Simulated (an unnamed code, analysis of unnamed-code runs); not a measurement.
## Does the charge change how Mg moves in MgB2C2 (Pnnm)?

One jump of Mg in MgB2C2 (Pnnm) at several charges. The case: V_Mg hop (2.8 Å).

Program: analysis of the unnamed code runs 0.2.0. Level of theory: migration barriers of one hop by charge state from climbing-image bands, PBEsol; no image-charge correction, which largely cancels along a path. Results are calculated unless marked as measured.

### 1. Starting point

The cell holds 59 atoms: 11 Mg, 24 B and 24 C. Its edges and angles: a = 8.529 Å, b = 8.529 Å, c = 8.298 Å, α = 90.0°, β = 90.0°, γ = 65.6°. It derives from MgB2C2 (space group Pnnm). Nearest the centre at fractional (0.500, 0.500, 0.500): Mg24 at 1.38 Å, C35 at 1.87 Å, C34 at 1.87 Å, B25 at 2.01 Å, B28 at 2.01 Å, C59 at 2.76 Å, C56 at 2.76 Å, C40 at 2.76 Å.

As a file:

```xyz
59
Lattice="4.6170 7.1710 0.0000 -4.6170 7.1710 0.0000 0.0000 0.0000 8.2977" Properties=species:S:1:pos:R:3 pbc="T T T"
Mg   -2.3085    3.5855    1.3829
Mg    2.3085    3.5855    1.3829
Mg    0.0000    0.0000    0.0000
Mg    0.0000    7.1710    0.0000
B    -0.5350    5.2320    1.3829
B    -0.5350   12.4030    1.3829
B     0.5350    1.9390    1.3829
B     0.5350    9.1100    1.3829
B    -1.7735    8.8175    0.0000
B     2.8435    8.8175    0.0000
B    -2.8435    5.5245    0.0000
B     1.7735    5.5245    0.0000
C    -0.9958    1.5835    1.3829
C    -0.9958    8.7545    1.3829
C     0.9958    5.5875    1.3829
C     0.9958   12.7585    1.3829
C    -1.3128    5.1690    0.0000
C     3.3043    5.1690    0.0000
C    -3.3043    9.1730    0.0000
C     1.3128    9.1730    0.0000
Mg   -2.3085    3.5855    4.1488
Mg    2.3085    3.5855    4.1488
Mg    0.0000    0.0000    2.7659
Mg    0.0000    7.1710    2.7659
B    -0.5350    5.2320    4.1488
B    -0.5350   12.4030    4.1488
B     0.5350    1.9390    4.1488
B     0.5350    9.1100    4.1488
B    -1.7735    8.8175    2.7659
B     2.8435    8.8175    2.7659
B    -2.8435    5.5245    2.7659
B     1.7735    5.5245    2.7659
C    -0.9958    1.5835    4.1488
C    -0.9958    8.7545    4.1488
C     0.9958    5.5875    4.1488
C     0.9958   12.7585    4.1488
C    -1.3128    5.1690    2.7659
C     3.3043    5.1690    2.7659
C    -3.3043    9.1730    2.7659
C     1.3128    9.1730    2.7659
Mg   -2.3085    3.5855    6.9147
Mg    2.3085    3.5855    6.9147
Mg    0.0000    0.0000    5.5318
B    -0.5350    5.2320    6.9147
B    -0.5350   12.4030    6.9147
B     0.5350    1.9390    6.9147
B     0.5350    9.1100    6.9147
B    -1.7735    8.8175    5.5318
B     2.8435    8.8175    5.5318
B    -2.8435    5.5245    5.5318
B     1.7735    5.5245    5.5318
C    -0.9958    1.5835    6.9147
C    -0.9958    8.7545    6.9147
C     0.9958    5.5875    6.9147
C     0.9958   12.7585    6.9147
C    -1.3128    5.1690    5.5318
C     3.3043    5.1690    5.5318
C    -3.3043    9.1730    5.5318
C     1.3128    9.1730    5.5318
```

The cell's shortest repeat is 8.3 Å.

### 2. The bands

Climbing-image bands with the unnamed code at the zone centre alone, on 4 threads of Intel Xeon Platinum 8488C (Sapphire Rapids), shared host:

```csv
charge,moment (μB),images,iterations,energies along the band (eV),time
−2,0,5,5,"0.00, 0.28, 0.82, 1.09, 0.82, 0.28, 0.00",48 s
0,0,5,5,"0.00, 0.26, 0.78, 1.03, 0.78, 0.26, 0.00",51 s
```

### 3. Barriers and rates

Arrhenius rates with an assumed prefactor of 1e13 per second. Hop rate against temperature:

```csv
temperature (K),charge -2 (1/s),charge +0 (1/s)
200,2.9e-15,1.1e-13
300,4.3e-6,4.8e-5
400,0.169,1.03
600,6595,21919
800,1.3e6,3.2e6
1000,3.1e7,6.4e7
```

### 4. Summary of results

```
barrier at charge minus 2 : 1.09 eV
barrier at charge 0       : 1.03 eV
```

**Reading.** The barrier is lowest at charge 0 (1.03 eV) and highest at −2 (1.09 eV). No image-charge correction is applied. The order of the top as a saddle was not checked for all atoms, so a bent path could be lower. Keep in mind: sampling at the zone centre alone can move energies of charged and open-shell states by tenths of an eV or more in cells of this size; periodic copies of the defect are only 8.3 Å apart.

[Logs are printed without paths, hosts, clocks, repeated set-up lines and the standing remarks that a program may print on its own settings, such as how far it seeks lower states.]

[Hosts, paths, dates, database ids (printed as entryN), source tags and the programs' standing remarks are cut or masked in the printed files.]
